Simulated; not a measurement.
**The substitutional impurity Ba_Al in AlN (F-43m) at charge +1**

One charge state (+1) of a substitutional impurity in AlN (F-43m), run in a cell of 54 host atoms with 1 Al taken out and 1 Ba put in.

Calculated with an electronic-structure code; plane-wave PAW DFT, r2SCAN; relaxation and single points of a defect supercell at fixed charge in a uniform background.

### Step 1. Starting point

The cell holds 54 atoms: 26 Al, 27 N and 1 Ba. Cell: a = 9.269 Å, b = 9.269 Å, c = 9.269 Å, α = 60.0°, β = 60.0°, γ = 60.0°. It derives from AlN (space group F-43m). Nearest the centre at fractional (0.333, 0.667, 0.667): Ba35 at 0.00 Å, N34 at 1.89 Å, N30 at 1.89 Å, N18 at 1.89 Å, N36 at 1.89 Å, Al23 at 3.09 Å, Al31 at 3.09 Å, Al5 at 3.09 Å. The cell carries charge +1.

Structure file:

```xyz
54
Lattice="0.0000 6.5542 6.5542 6.5542 0.0000 6.5542 6.5542 6.5542 0.0000" Properties=species:S:1:pos:R:3 pbc="T T T"
Al    0.0000    0.0000    0.0000
N     1.0924    1.0924    1.0924
Al    2.1847    2.1847    0.0000
N     3.2771    3.2771    1.0924
Al    4.3695    4.3695    0.0000
N     5.4618    5.4618    1.0924
Al    2.1847    0.0000    2.1847
N     3.2771    1.0924    3.2771
Al    4.3695    2.1847    2.1847
N     5.4618    3.2771    3.2771
Al    6.5542    4.3695    2.1847
N     7.6466    5.4618    3.2771
Al    4.3695    0.0000    4.3695
N     5.4618    1.0924    5.4618
Al    6.5542    2.1847    4.3695
N     7.6466    3.2771    5.4618
Al    8.7389    4.3695    4.3695
N     9.8313    5.4618    5.4618
Al    0.0000    2.1847    2.1847
N     1.0924    3.2771    3.2771
Al    2.1847    4.3695    2.1847
N     3.2771    5.4618    3.2771
Al    4.3695    6.5542    2.1847
N     5.4618    7.6466    3.2771
Al    2.1847    2.1847    4.3695
N     3.2771    3.2771    5.4618
Al    4.3695    4.3695    4.3695
N     5.4618    5.4618    5.4618
Al    6.5542    6.5542    4.3695
N     7.6466    7.6466    5.4618
Al    4.3695    2.1847    6.5542
N     5.4618    3.2771    7.6466
Al    6.5542    4.3695    6.5542
N     7.6466    5.4618    7.6466
Ba    8.7389    6.5542    6.5542
N     9.8313    7.6466    7.6466
Al    0.0000    4.3695    4.3695
N     1.0924    5.4618    5.4618
Al    2.1847    6.5542    4.3695
N     3.2771    7.6466    5.4618
Al    4.3695    8.7389    4.3695
N     5.4618    9.8313    5.4618
Al    2.1847    4.3695    6.5542
N     3.2771    5.4618    7.6466
Al    4.3695    6.5542    6.5542
N     5.4618    7.6466    7.6466
Al    6.5542    8.7389    6.5542
N     7.6466    9.8313    7.6466
Al    4.3695    4.3695    8.7389
N     5.4618    5.4618    9.8313
Al    6.5542    6.5542    8.7389
N     7.6466    7.6466    9.8313
Al    8.7389    8.7389    8.7389
N     9.8313    9.8313    9.8313
```

Screening for the image-charge correction: ε∞ = 4.64, ε0 = 8.51, computed on the host (DFPT, PBEsol, on the r2SCAN cell), and a cell off the functional's own equilibrium shifts the ionic part.

The cell's shortest repeat is 9.3 Å.

The total moment is held at 2 μB.

### Step 2. Relaxation, r2SCAN

Each atom starts 0.05 Å or so off its site in a random direction: a symmetric start keeps its symmetry, and would miss off-centre moves and Jahn–Teller distortions. Forces are taken at one point at (¼, ¼, ¼). The cell holds 1 electron fewer than the neutral one, with a uniform background that keeps it neutral on the whole. The moment is locked at 2 μB to get this spin state; other moments, where tried, are runs of their own.

Contents of qp1_M2.relax/input.yaml:

```yaml
crystal:
  lattice:
    - [0.0, 6.55418986, 6.55418986]
    - [6.55418986, 0.0, 6.55418986]
    - [6.55418986, 6.55418986, 0.0]
  atoms:
    - { symbol: Al, position: [0.0, 0.0, 0.0] }
    - { symbol: "N", position: [0.08333333, 0.08333333, 0.08333333] }
    - { symbol: Al, position: [0.0, 0.0, 0.33333333] }
    - { symbol: "N", position: [0.08333333, 0.08333333, 0.41666667] }
    - { symbol: Al, position: [0.0, 0.0, 0.66666667] }
    - { symbol: "N", position: [0.08333333, 0.08333333, 0.75] }
    - { symbol: Al, position: [0.0, 0.33333333, 0.0] }
    - { symbol: "N", position: [0.08333333, 0.41666667, 0.08333333] }
    - { symbol: Al, position: [0.0, 0.33333333, 0.33333333] }
    - { symbol: "N", position: [0.08333333, 0.41666667, 0.41666667] }
    - { symbol: Al, position: [0.0, 0.33333333, 0.66666667] }
    - { symbol: "N", position: [0.08333333, 0.41666667, 0.75] }
    - { symbol: Al, position: [0.0, 0.66666667, 0.0] }
    - { symbol: "N", position: [0.08333333, 0.75, 0.08333333] }
    - { symbol: Al, position: [0.0, 0.66666667, 0.33333333] }
    - { symbol: "N", position: [0.08333333, 0.75, 0.41666667] }
    - { symbol: Al, position: [0.0, 0.66666667, 0.66666667] }
    - { symbol: "N", position: [0.08333333, 0.75, 0.75] }
    - { symbol: Al, position: [0.33333333, 0.0, 0.0] }
    - { symbol: "N", position: [0.41666667, 0.08333333, 0.08333333] }
    - { symbol: Al, position: [0.33333333, 0.0, 0.33333333] }
    - { symbol: "N", position: [0.41666667, 0.08333333, 0.41666667] }
    - { symbol: Al, position: [0.33333333, 0.0, 0.66666667] }
    - { symbol: "N", position: [0.41666667, 0.08333333, 0.75] }
    - { symbol: Al, position: [0.33333333, 0.33333333, 0.0] }
    - { symbol: "N", position: [0.41666667, 0.41666667, 0.08333333] }
    - { symbol: Al, position: [0.33333333, 0.33333333, 0.33333333] }
    - { symbol: "N", position: [0.41666667, 0.41666667, 0.41666667] }
    - { symbol: Al, position: [0.33333333, 0.33333333, 0.66666667] }
    - { symbol: "N", position: [0.41666667, 0.41666667, 0.75] }
    - { symbol: Al, position: [0.33333333, 0.66666667, 0.0] }
    - { symbol: "N", position: [0.41666667, 0.75, 0.08333333] }
    - { symbol: Al, position: [0.33333333, 0.66666667, 0.33333333] }
    - { symbol: "N", position: [0.41666667, 0.75, 0.41666667] }
    - { symbol: Ba, position: [0.33333333, 0.66666667, 0.66666667] }
    - { symbol: "N", position: [0.41666667, 0.75, 0.75] }
    - { symbol: Al, position: [0.66666667, 0.0, 0.0] }
    - { symbol: "N", position: [0.75, 0.08333333, 0.08333333] }
    - { symbol: Al, position: [0.66666667, 0.0, 0.33333333] }
    - { symbol: "N", position: [0.75, 0.08333333, 0.41666667] }
    - { symbol: Al, position: [0.66666667, 0.0, 0.66666667] }
    - { symbol: "N", position: [0.75, 0.08333333, 0.75] }
    - { symbol: Al, position: [0.66666667, 0.33333333, 0.0] }
    - { symbol: "N", position: [0.75, 0.41666667, 0.08333333] }
    - { symbol: Al, position: [0.66666667, 0.33333333, 0.33333333] }
    - { symbol: "N", position: [0.75, 0.41666667, 0.41666667] }
    - { symbol: Al, position: [0.66666667, 0.33333333, 0.66666667] }
    - { symbol: "N", position: [0.75, 0.41666667, 0.75] }
    - { symbol: Al, position: [0.66666667, 0.66666667, 0.0] }
    - { symbol: "N", position: [0.75, 0.75, 0.08333333] }
    - { symbol: Al, position: [0.66666667, 0.66666667, 0.33333333] }
    - { symbol: "N", position: [0.75, 0.75, 0.41666667] }
    - { symbol: Al, position: [0.66666667, 0.66666667, 0.66666667] }
    - { symbol: "N", position: [0.75, 0.75, 0.75] }
  host:
    repeats: [3, 3, 3]
    atoms:
      - { symbol: Al, position: [0.0, 0.0, 0.0] }
      - { symbol: "N", position: [0.25, 0.25, 0.25] }
total_charge: 1
basis:
  ecutwfc: 500
  xc_grid: 2
hamiltonian:
  xc: r2scan
  pseudopotentials: { kind: paw, paw: { folder: soft_1 } }
kpoints:
  mp_grid: { grid: [1, 1, 1], shift: [0.25, 0.25, 0.25] }
magnetization:
  spin_polarized: true
  initial_magnetization: 2
  spin_locking: { lock_magnetization: hard }
scf:
  occupations: { method: fixed }
  max_iter: 60
output:
  forces: true
  charged_corrections:
    epsilon: 4.64
    static_epsilon: 8.51
    defect_position: [0.333333, 0.666667, 0.666667]
relax:
  f_tol: 0.02
  max_steps: 80
  random_displacement: { amplitude: 0.05, seed: 8280 }
checkpoint:
  write: "../qp1_M2.relax.run"
  compress: false
  write_wavefunctions: true
  write_every: 100000
```

Command:

```bash
$ dft run input.yaml --threads 4 --pin off --max-ram 7536MiB --backend cpu --events-out ev --progress --plain --runs-dir out
```

Numbers of over 12 decimals in the logs are rounded to 6 here.

Output:

```text
[... repeated set-up lines and file paths are left out, and long positions are rounded to six places ...]
Warning: This run holds its total moment fixed (magnetization.spin_locking.lock_magnetization: hard) and mixes its density by anderson or broyden (scf.mixing.algorithm, typed or taken by auto). [...]
Engine: dft, aarch64-unknown-linux-gnu
Pseudopotentials: kind: paw
Pseudopotential: Al, paw, valence charge 3, recommended cutoff 500 eV (meta_gga), soft_1/Al.paw
Pseudopotential: N, paw, valence charge 5, recommended cutoff 500 eV (meta_gga), soft_1/N.paw
Pseudopotential: Ba, paw, valence charge 10, recommended cutoff 500 eV (meta_gga), soft_1/Ba.paw
Functional definition: r2SCAN
  parameter k0 = 0.174
  parameter k1 = 0.065
  parameter a1 = 4.9479
  exchange = r2scan_x(k0 = k0, k1 = k1, a1 = a1)
  correlation = r2scan_c
Crystal: 54 atoms, lattice volume = 563.102 Å³
Basis set: ecut = 500 eV, 14331 PW (Γ), exchange–correlation on 144×144×144 points (8 copies of the dense FFT grid, shifted against one another)
Bands: 166, of which v1, the nominal top of the filled ones, is band 111 counted from 1 (110 counted from 0)
Symmetry: 1 space group operations
k-points: 1
Non-local potential: Al, projectors of the file, l = 0: 2, l = 1: 2, l = 2: 1
Non-local potential: N, projectors of the file, l = 0: 2, l = 1: 2, l = 2: 1
Non-local potential: Ba, projectors of the file, l = 0: 3, l = 1: 2, l = 2: 2, l = 3: 2
PAW form: soft (Blöchl's): semilocal exchange-correlation on the pseudo side does not see the compensation charge
PAW frozen core: Al, regenerated for the run's functional (the file was generated under x = pbe(κ = 0.804, μ = 0.219515), c = pbe(β = 0.066725))
PAW frozen core: N, regenerated for the run's functional (the file was generated under x = pbe(κ = 0.804, μ = 0.219515), c = pbe(β = 0.066725))
PAW frozen core: Ba, regenerated for the run's functional (the file was generated under x = pbe(κ = 0.804, μ = 0.219515), c = pbe(β = 0.066725))
PAW one-centre angular grid: Al, 302 points (default); XC on 160 Gauss nodes
PAW one-centre angular grid: N, 302 points (default); XC on 160 Gauss nodes
PAW one-centre angular grid: Ba, 302 points (default); XC on 160 Gauss nodes
Initial density: superposition of atomic densities (chi_scale 0.1, normalization cell, long waves kept (reshape's long-wave potential 0.14 eV rms))
Starting moments: Σ|m| = 2 μB on 54 of 54 sites
Initial wavefunctions: pseudopotential atomic-orbital guess
Functional: x = r2scan, c = r2scan; τ floored in thin density (d = 2e-4 eV/Å³)
SCF iter   1: F=—  HF=-30516.699443 eV  |F-HF|=—  |Δ(HF+E_count)|=         —  Δρ=7.24e-2 (↑7.24e-2 ↓7.04e-2)  dr2=1.73e2  dr2_τ=4.00e0  dr2_m=2.04e-1  M=2.000 μB ∫|m|=2.013 μB  β_m=1.20  ethr=3.10e-3  ⟨swp⟩=5.0  Hψ=1150  notcnv=0  defer=100
preconditioner: auto → Resta (q_TF=auto, 2.336 Å⁻¹)  ε∞=3.4  [insulator: Δε(μ)=0.158 eV  Ē_g=15.025 eV  n_scr=112 (ndim 8)  ℏωp=23.2 eV  f_vac=0.000  ε∞_Penn≈3.4]
spin=Collinear: Resta preconditioning applied to the charge; magnetization (m = ρ↑ − ρ↓) channel mixes plain (no charge-response kernel on spin).
SCF iter   2: F=—  HF=-30484.138918 eV  |F-HF|=—  |Δ(HF+E_count)|=    3.26e1  Δρ=4.03e-2 (↑3.78e-2 ↓4.03e-2)  dr2=4.22e1  dr2_τ=4.34e-1  dr2_m=6.61e-1  M=2.000 μB ∫|m|=2.437 μB  β_m=1.20  ethr=3.10e-3  ⟨swp⟩=3.0  Hψ=586  notcnv=0  defer=104  κ⁻¹=1.0e0(r=1)
SCF iter   3: F=—  HF=-30478.610942 eV  |F-HF|=—  |Δ(HF+E_count)|=    5.53e0  Δρ=2.06e-2 (↑2.06e-2 ↓1.99e-2)  dr2=7.17e0  dr2_τ=1.01e-1  dr2_m=2.13e-1  M=2.000 μB ∫|m|=2.298 μB  β_m=1.20  ethr=3.10e-3  ⟨swp⟩=3.0  Hψ=581  notcnv=0  defer=105  κ⁻¹=1.5e-1(r=2)
SCF iter   4: F=—  HF=-30479.327641 eV  |F-HF|=—  |Δ(HF+E_count)|=   7.17e-1  Δρ=1.34e-2 (↑1.34e-2 ↓1.32e-2)  dr2=2.12e0  dr2_τ=3.04e-2  dr2_m=6.36e-3  M=2.000 μB ∫|m|=2.225 μB  β_m=1.20  ethr=3.10e-3  ⟨swp⟩=3.0  Hψ=493  notcnv=0  defer=105  κ⁻¹=1.2e-2(r=3)
SCF iter   5: F=—  HF=-30479.548279 eV  |F-HF|=—  |Δ(HF+E_count)|=   2.21e-1  Δρ=6.70e-3 (↑6.60e-3 ↓6.70e-3)  dr2=4.91e-1  dr2_τ=8.50e-3  dr2_m=3.34e-3  M=2.000 μB ∫|m|=2.163 μB  β_m=1.20  ethr=9.55e-4  ⟨swp⟩=2.0  Hψ=297  notcnv=0  defer=105  κ⁻¹=3.9e-3(r=4)
SCF iter   6: F=—  HF=-30479.610839 eV  |F-HF|=—  |Δ(HF+E_count)|=   6.26e-2  Δρ=1.40e-3 (↑1.30e-3 ↓1.40e-3)  dr2=2.50e-2  dr2_τ=5.63e-4  dr2_m=3.01e-3  M=2.000 μB ∫|m|=2.153 μB  β_m=1.20  ethr=2.21e-4  ⟨swp⟩=2.5  Hψ=391  notcnv=0  defer=106  κ⁻¹=3.1e-4(r=5)
SCF iter   7: F=—  HF=-30479.618793 eV  |F-HF|=—  |Δ(HF+E_count)|=   7.95e-3  Δρ=7.30e-4 (↑7.29e-4 ↓7.30e-4)  dr2=8.17e-3  dr2_τ=1.21e-4  dr2_m=7.85e-5  M=2.000 μB ∫|m|=2.149 μB  β_m=1.20  ethr=1.12e-5  ⟨swp⟩=2.5  Hψ=459  notcnv=0  defer=106  κ⁻¹=5.1e-5(r=6)
SCF iter   8: F=—  HF=-30479.620088 eV  |F-HF|=—  |Δ(HF+E_count)|=   1.30e-3  Δρ=3.71e-4 (↑3.18e-4 ↓3.71e-4)  dr2=1.29e-3  dr2_τ=2.97e-5  dr2_m=8.15e-5  M=2.000 μB ∫|m|=2.157 μB  β_m=1.20  ethr=3.68e-6  ⟨swp⟩=2.0  Hψ=507  notcnv=0  defer=106  κ⁻¹=6.9e-6(r=7)
SCF iter   9: F=—  HF=-30479.620576 eV  |F-HF|=—  |Δ(HF+E_count)|=   4.88e-4  Δρ=1.65e-4 (↑1.55e-4 ↓1.65e-4)  dr2=3.75e-4  dr2_τ=4.48e-6  dr2_m=4.53e-6  M=2.000 μB ∫|m|=2.151 μB  β_m=1.20  ethr=5.81e-7  ⟨swp⟩=2.0  Hψ=458  notcnv=0  defer=106  κ⁻¹=1.8e-6(r=8)
[...]
relax step   7: F+E_penalty+E_count = -30489.89356320 eV  Δ(F+E_penalty+E_count) = -1.669e-5 eV  max|allowed force component| = 4.541e-2 eV/Å  Δτ_max = 0.0000 Å  (7 SCF iters, accepted)
[...]
relax step   8: F+E_penalty+E_count = -30489.89424547 eV  Δ(F+E_penalty+E_count) = -6.823e-4 eV  max|allowed force component| = 1.624e-2 eV/Å  Δτ_max = 0.0041 Å  (10 SCF iters, accepted)
NSCF: frozen V_eff on 1 k-points
the band table was solved once a step of the walk had ended and its energy, with any forces and stress, was formed, with the checks that follow a solve (1920 applications of the Hamiltonian). They found nothing against the state; [...]
iter 1 solved again at ethr=2.12e-12 eV; its pass at ethr=3.10e-3 eV (dr2=4.71e-9 eV) is discarded
SCF iter   1: F=—  HF=-30489.894245 eV  |F-HF|=—  |Δ(HF+E_count)|=         —  Δρ=6.93e-7 (↑5.40e-7 ↓6.93e-7)  dr2=4.70e-9  dr2_τ=1.22e-10  dr2_m=3.77e-10  M=2.000 μB ∫|m|=2.244 μB  β_m=1.20  ethr=2.12e-12  ⟨swp⟩=2.0  Hψ=1144  notcnv=0
SCF iter   2: F=-30489.894245 eV  HF=-30489.894245 eV  |F-HF|=6.44e-10  |Δ(HF+E_count)|=   1.94e-9  Δρ=4.78e-7 (↑3.96e-7 ↓4.78e-7)  dr2=2.98e-9  dr2_τ=2.99e-11  dr2_m=5.18e-11  M=2.000 μB ∫|m|=2.244 μB  ethr=2.12e-12  ⟨swp⟩=2.0  Hψ=562  notcnv=0
SCF 9 converged in 2 iterations: F = -30489.894245 eV  dr2 = 2.98e-9
NSCF: frozen V_eff on 1 k-points
the band table was solved once a step of the walk had ended and its energy, with any forces and stress, was formed, with the checks that follow a solve (1274 applications of the Hamiltonian). They found nothing against the state; [...]
SCF converged after 2 iterations
Stability not checked: this state was not tested for a lower state beside it, because the mixer in use, unlike msr1, does not test its closes by its own steps (another_mixer; see scf.mixing.algorithm and scf.lower_state_search)
Magnetization: 2.0000 μB (112.0000 up, 110.0000 down)
Absolute magnetization: 2.2468 μB (∫|ρ↑−ρ↓|, with the PAW one-centre terms)
Spin contamination: 0.0154 ħ² per cell (⟨S²⟩ above its minimum at these occupations)
Per-site moments (μB) at R_I (Å): [(5.010112237074698e-5, 0.778155), (-0.000338366, 0.779232), (1.276874734015433e-5, 0.779722), [... 51 left out ...]
Free energy (F): -30489.894245 eV
Harris-Foulkes:  -30489.894245 eV  (|F-HF|=6.44e-10)
Internal energy: -30489.894245 eV  (E = F + TS)
E sigma→0 (E₀):  -30489.894245 eV
Fermi energy:    8.092738 (↑ 7.911435, ↓ 8.092738) eV
--- Per-component energies (eV) ---
  E_band       = 365.062965
  E_kinetic    = 4413.895244
  E_local      = -5814.641287  (includes V_loc(G=0)·N_el)
  E_nonlocal   = 1267.080382
  E_hartree    = 2158.547573
  E_xc         = -2745.491067
  E_vxc        = -3285.366520  (∫ρ·V_xc dr)
  E_paw        = -21088.298500  (= ΣΔE_a)
  E_vpaw       = -707.606808  (= ΣTr[D̂ρ^β])
  E_aug_tail   = -0.000143  (compensation charges beyond the density's cutoff)
  E_vtau       = 174.606849  (kinetic-family band-sum trace: ∫τ·v_τ [+ j·A + Jᵃ·Aᵃ] dr)
  E_ewald      = -8678.695806
  E_core_change = -2.290641  (= ΣΔE_core)
  E_smearing   = -0.000000  (= −TS)
  E_closure    = -0.000000  (closes the sum)
  E_deformation_potential = 18.002434  (in the stress; not in F)
  Σ components = -30489.894245   (vs F -30489.894245, Δ=0.00e0)
--- Forces (eV/Å), atoms counted from 1 ---
  atom   1  Al    -0.00066299    -0.00116734     0.00113217
  atom   2  N      0.00208938     0.00016646    -0.00192172
  [... 2 atoms left out ...]
  atom   5  Al    -0.00660961    -0.00166533    -0.00784041
  [... 7 atoms left out ...]
  atom  13  Al    -0.00053996    -0.00812279     0.00262983
  [... 4 atoms left out ...]
  atom  18  N      0.00113241     0.00629318     0.00930714
  [... 4 atoms left out ...]
  atom  23  Al     0.00818254    -0.00489738     0.00207963
  [... 6 atoms left out ...]
  atom  30  N      0.00808676     0.01677380     0.00272578
  atom  31  Al    -0.00407344    -0.00469789    -0.00292817
  [... 2 atoms left out ...]
  atom  34  N      0.00171637    -0.01146778    -0.01068646
  atom  35  Ba    -0.00785109    -0.00961995     0.00327927
  atom  36  N      0.00579898     0.01228181    -0.01479177
  [... 16 atoms left out ...]
  atom  53  Al    -0.00806929    -0.00236086     0.00759785
  [... 1 atom left out ...]
  max |Σ_I F_I| component: 2.92e-2 eV/Å
--- Charged-cell corrections in eV (Makov–Payne, q = +1.000 e, ε = 8.510) ---
  F (periodic)     = -30489.894245  (uncorrected; the corrections below are reported, never added to it)
  E_corr1          = +0.295917  (monopole, q²α_M/2εL)
  F Makov-Payne    = -30489.598329  (F + E_corr1; no measured alignment; for a localised charge, not one spread in a band: unchecked)
  no potential alignment in this run, which stands beside a crystal: run the host's input off dft write-host-input, and read the two finished runs by dft place-levels (neither reads a slab, a wire or a sheet, whose cell leaves a vacuum)
--- Band table (eV) ---
  k-point 0 ↑: bands = ["-18.3211", "-8.5984", "-8.1885", "-8.0878", [... 158 left out ...] "18.5284", "18.7397", "18.7483", "18.8187"]
  k-point 0 ↓: bands = ["-18.1614", "-8.4042", "-7.7826", "-7.6446", [... 158 left out ...] "18.5945", "18.7701", "18.7925", "18.8537"]
--- Relaxed structure (8 steps of the walk, 8 accepted, 0 SCFs on fresh bases) ---
  F+E_penalty+E_count = -30489.89424547 eV   max|allowed force component| = 1.624e-2 eV/Å
  atoms:
    - { symbol: Al, position: [-0.000133, 0.001205, -0.001284] }
    - { symbol: N, position: [0.083936, 0.083956, 0.082287] }
    [... 2 atoms left out ...]
    - { symbol: Al, position: [-0.008656, 0.012879, 0.662834] }
    [... 7 atoms left out ...]
    - { symbol: Al, position: [-0.014084, 0.668411, 0.011536] }
    [... 4 atoms left out ...]
    - { symbol: N, position: [0.018560, 0.776895, 0.768091] }
    [... 4 atoms left out ...]
    - { symbol: Al, position: [0.332157, 0.012223, 0.662201] }
    [... 6 atoms left out ...]
    - { symbol: N, position: [0.443981, 0.352263, 0.767442] }
    - { symbol: Al, position: [0.332423, 0.664957, 0.014200] }
    [... 2 atoms left out ...]
    - { symbol: N, position: [0.427175, 0.759344, 0.388186] }
    - { symbol: Ba, position: [0.318646, 0.652242, 0.698027] }
    - { symbol: N, position: [0.438448, 0.771200, 0.768495] }
    [... 16 atoms left out ...]
    - { symbol: Al, position: [0.679498, 0.664729, 0.662312] }
    [... 1 atom left out ...]
```

Run time: 2.8 min. Hardware: 4 threads of Arm Neoverse V1, shared host; peak memory 1.9 GiB.

Step by step:

```csv
step,energy less that of the first step (eV),largest force component (eV/Å)
1,0.0000,8.1004
2,-7.0063,4.0804
3,-9.8116,1.2110
4,-10.1982,0.7446
5,-10.2592,0.4661
6,-10.2728,0.0460
7,-10.2729,0.0454
8,-10.2735,0.0162
```

The atoms that moved most (Å, from the sites as typed, ahead of the random displacement, the mean shift of all atoms taken out):

```
atom      dx      dy      dz  length
 N18   0.293  -0.312  -0.245   0.494
 N30  -0.309   0.287  -0.240   0.486
 N36   0.259   0.258   0.284   0.463
Ba35   0.109   0.103  -0.188   0.241
 N34  -0.127  -0.124   0.133   0.222
Al13   0.086  -0.023  -0.078   0.118
Al25  -0.026   0.084  -0.076   0.116
Al31   0.080   0.081  -0.014   0.115
```

The largest force component ends at 0.0162 eV/Å, within the tolerance of 0.02 eV/Å. The energy fell by 10.27 eV, counted from the randomly displaced start.

Neighbours of Ba35 at the end:

| atom | distance (Å) |
| --- | --- |
| N30 | 2.285 |
| N18 | 2.286 |
| N34 | 2.346 |
| N36 | 2.355 |
| Al13 | 2.998 |
| Al25 | 3.001 |
| Al31 | 3.058 |
| Al17 | 3.137 |
| Al29 | 3.140 |

(Continued in part 2 of 2.)

[Logs are printed without paths, hosts, clocks, repeated set-up lines and the standing remarks that a program may print on its own settings, such as how far it seeks lower states.]

[Hosts, paths, dates, database ids (printed as entryN), source tags and the programs' standing remarks are cut or masked in the printed files.]

[A defect's name tells the site on which it was built; relaxed atoms can leave that site.]

[For some hosts the program warned that the k-mesh of the response run may be too coarse for force constants and the static dielectric constant; such warnings are not shown here.]
